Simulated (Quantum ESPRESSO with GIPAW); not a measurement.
# P3N5: which site gives which 31P line?

The values are calculated: DFT, PBEsol, plane-wave PAW (pslibrary 1.0.0 recipes), scalar-relativistic, GIPAW shieldings (Quantum ESPRESSO with GIPAW, a patched development version). Shieldings are without the macroscopic shape term, which is common to all sites.

```
P N
1.0
     4.05607   -2.92518    0.00000
     4.05607    2.92518    0.00000
    -3.98226    0.00000    8.25309
P N
6 10
Direct
  0.51999 0.48001 0.25000
  0.66100 0.06733 0.44295
  0.06733 0.66100 0.94295
  0.33900 0.93267 0.55705
  0.93267 0.33900 0.05705
  0.48001 0.51999 0.75000
  0.00000 0.00000 0.50000
  0.77965 0.49669 0.19745
  0.49814 0.21472 0.59807
  0.00000 0.00000 0.00000
  0.50331 0.22035 0.30255
  0.22035 0.50331 0.80255
  0.50186 0.78528 0.40193
  0.78528 0.50186 0.90193
  0.49669 0.77965 0.69745
  0.21472 0.49814 0.09807
```

The cell is a computed entry of the Materials Project; it need not be the form that is stable at ambient conditions. The coordinates shown are those after relaxation (atoms relaxed).

The P sites:

| site | atom no. | atoms in cell | site symmetry | surroundings | bonds (Å) |
| --- | --- | --- | --- | --- | --- |
| P(1) | 1 | 2 | 2 | PN4 | 1.57 to 1.67 |
| P(2) | 2 | 4 | 1 | PN4 | 1.55 to 1.71 |

The lines, in order of position:

```csv
line,σ_iso (ppm),relative area,span (ppm),skew
A,345.1,2,210.6,0.82
B,332.2,1,98.2,-0.71
```

Simulated spectrum: 31P MAS at 30 kHz, 14.1 T (243.2 MHz), lines broadened by 1.2 ppm; the axis counts ppm from the isotropic position of the most shielded site, as −Δσ; rigid lattice, with dipolar and J couplings left out. Lines over 1.5 % of the strongest (ppm: area): 123.3: 0.10, 12.9: 0.58, 0.0: 1.00, -123.3: 0.07, -246.7: 0.02.

Assign each line to a crystallographic site.

The calculated assignment is A is P(2) (PN4); B is P(1) (PN4). The areas settle A and B, whose multiplicities are unique.

Wall times in the study that this comes from, which may hold more runs than are used here (PBEsol, P3N5, 16 atoms, k-mesh 4×4×3, cutoff 55 Ry), all on 4 MPI ranks of Arm Neoverse V1, shared host:

| program | run | wall time |
| --- | --- | --- |
| Quantum ESPRESSO's pw.x | SCF | 2 min |
| Quantum ESPRESSO's gipaw.x | NMR shieldings | 21 min |

Each time is that of one step. Some steps read the files of earlier runs, which need not all be listed here.

[Banner, clock, file and message-heading lines were taken out of the pw.x and gipaw.x logs.]

[Logs are printed without paths, hosts, clocks, repeated set-up lines and the standing remarks that a program may print on its own settings, such as how far it seeks lower states.]

[Hosts, paths, dates, database ids (printed as entryN), source tags and the programs' standing remarks are cut or masked in the printed files.]

[This study's Quantum ESPRESSO runs used a patched development version (8.0dev).]
